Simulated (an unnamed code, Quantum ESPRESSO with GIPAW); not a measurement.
# From a field gradient to a quadrupolar line: 17O in AlO(OH)

A plane-wave PAW calculation (PBEsol, the unnamed code) gives this electric field gradient, in 10²¹ V/m² and Cartesian axes, at one O site of AlO(OH) (atom 4; bridging Al-O-Al, 118°; site symmetry 1):

```
      2.9828        0.0082        0.0211
      0.0082       -5.2764       -1.2470
      0.0211       -1.2470        2.2936
```

17O has spin 5/2, Q = -0.02558 barn and |γ|/2π = 5.7742 MHz/T. The cell is the P1 form of a database entry, atoms relaxed, static and at 0 K. 

**Task.** Find C_Q, η_Q and ν_Q, and the shift and width of the central transition under fast MAS at 11.7 T and 16.4 T.

1. The tensor is symmetric and traceless. Its eigenvalues, ordered by size, are V_xx = 2.4929, V_yy = 2.9836 and V_zz = -5.4765.

2. η_Q = (V_xx − V_yy)/V_zz = 0.090.

3. C_Q = eQV_zz/h. One unit of 10²¹ V/m² with one barn gives 24.18 MHz, so C_Q = 24.18 × −0.02558 × −5.4765 = 3.387 MHz. A spectrum shows its size, not its sign.

4. ν_Q = 3C_Q/[2I(2I−1)] = 0.508 MHz in size, and P_Q = |C_Q|√(1 + η²/3) = 3.392 MHz.

5. The resonances lie at ν0 = 67.56 and 94.70 MHz, so ν_Q/ν0 is 0.008 at most and second order holds. The centre of gravity moves by δ_Q = −(3/40)(P_Q/ν0)² F × 10⁶ ppm, with F = [I(I+1) − 3/4]/[I²(2I−1)²] = 0.08: -15.1 ppm at 11.7 T and -7.70 ppm at 16.4 T.

6. Summing the second-order term over orientations gives a full width of 33.3 ppm (2.2 kHz) and 16.9 ppm (1.6 kHz). In ppm both fall as 1/B²: (11.7/16.4)² = 0.509. The spinning rate must pass the static width for this shape to show cleanly.

Measured cost: 1.8 s on 4 threads of Arm Neoverse V2, shared host (unnamed code, SCF and fields at the nuclei, PBEsol, AlHO2, 8 atoms, k-mesh 6×5×3, cutoff 420 eV).

[Banner, clock, file and message-heading lines were taken out of the pw.x and gipaw.x logs.]

[Logs are printed without paths, hosts, clocks, repeated set-up lines and the standing remarks that a program may print on its own settings, such as how far it seeks lower states.]

[Hosts, paths, dates, database ids (printed as entryN), source tags and the programs' standing remarks are cut or masked in the printed files.]

[This study's Quantum ESPRESSO runs used a patched development version (8.0dev).]
